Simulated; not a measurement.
## EuMg: parallel and opposed starts: cost of one run

PBEsol with U = 6 eV on Eu f; plane-wave spin-polarised DFT, collinear, default PAW files, self-consistent single point. The cell holds 8 atoms.

The cell is doubled to 8 atoms to hold this order.

The input, input.yaml:

```yaml
crystal:
  lattice:
    - [5.850505, 0.0, 0.0]
    - [0.0, 8.210556, 0.0]
    - [0.0, 4.105278, 5.853265]
  atoms:
    - { symbol: Eu, position: [0.75, 0.866045, 0.26791], spin: 7.0 }
    - { symbol: Eu, position: [0.75, 0.366045, 0.26791], spin: -7.0 }
    - { symbol: Eu, position: [0.25, 0.633955, 0.73209], spin: -7.0 }
    - { symbol: Eu, position: [0.25, 0.133955, 0.73209], spin: 7.0 }
    - { symbol: Mg, position: [0.75, 0.863055, 0.77389] }
    - { symbol: Mg, position: [0.75, 0.363055, 0.77389] }
    - { symbol: Mg, position: [0.25, 0.136945, 0.22611] }
    - { symbol: Mg, position: [0.25, 0.636945, 0.22611] }
magnetization:
  spin_polarized: true
kpoints:
  mp_grid: { grid: [7, 7, 7] }
hamiltonian:
  xc: pbesol
  hubbard:
    sites: [{ species: Eu, l: f, u_eff: 6.0 }]
    projectors: ortho-atomic
scf:
  occupations: { method: fermi_dirac, width: 0.1 }
  lower_state_search: "off"
checkpoint:
  write: ground.run
  compress: false
  write_wavefunctions: false
  write_every: 100000
```

Started as:

```console
> dft run input.yaml --threads 4 --pin off --max-ram 8192MiB --backend cpu --events-out ev --progress --plain --runs-dir out
```

The cutoff in use is 420 eV. For reference, a run of the same kind (4 atoms, 150 k-points, 41 bands, 2,713 plane waves and two spins; 16 SCF cycles) took 67 s and 1.5 GiB on the same hardware.

**Question.** How long does this run take on 4 threads of Arm Neoverse V1, shared host, and how much memory does it need?

A cutoff of 420 eV is a sphere of radius 10.5 Å⁻¹, so a cell of 281 Å³ holds about V·G³/6π² = 5,495 plane waves. Symmetry cuts the 7×7×7 mesh from 343 to 64 points. The run has 64 k-points, 82 bands, 5,453 plane waves and two spins. Taking the work of a cycle as k-points × spins × bands × plane waves, that is 1.7 times the reference, or 1.9 min at the reference's 16 cycles. The run needed 14 SCF cycles, which makes it about 1.7 min. One copy of the wavefunctions takes 0.85 GiB at 16 bytes a coefficient, against 0.5 GiB in the reference; grids, projectors and work arrays come on top. Measured: about 54 s, with a peak of 2.4 GiB. The run was quicker than this simple count says.

[Logs and program files are shortened in this print: banners, set-up blocks, solver, clock and traceback lines can be left out without a mark of their own.]

[Logs are printed without paths, hosts, clocks, repeated set-up lines and the standing remarks that a program may print on its own settings, such as how far it seeks lower states.]

[Hosts, paths, dates, database ids (printed as entryN), source tags and the programs' standing remarks are cut or masked in the printed files.]

[Where a cell is said to come from a database of computed structures, the database is the Materials Project.]
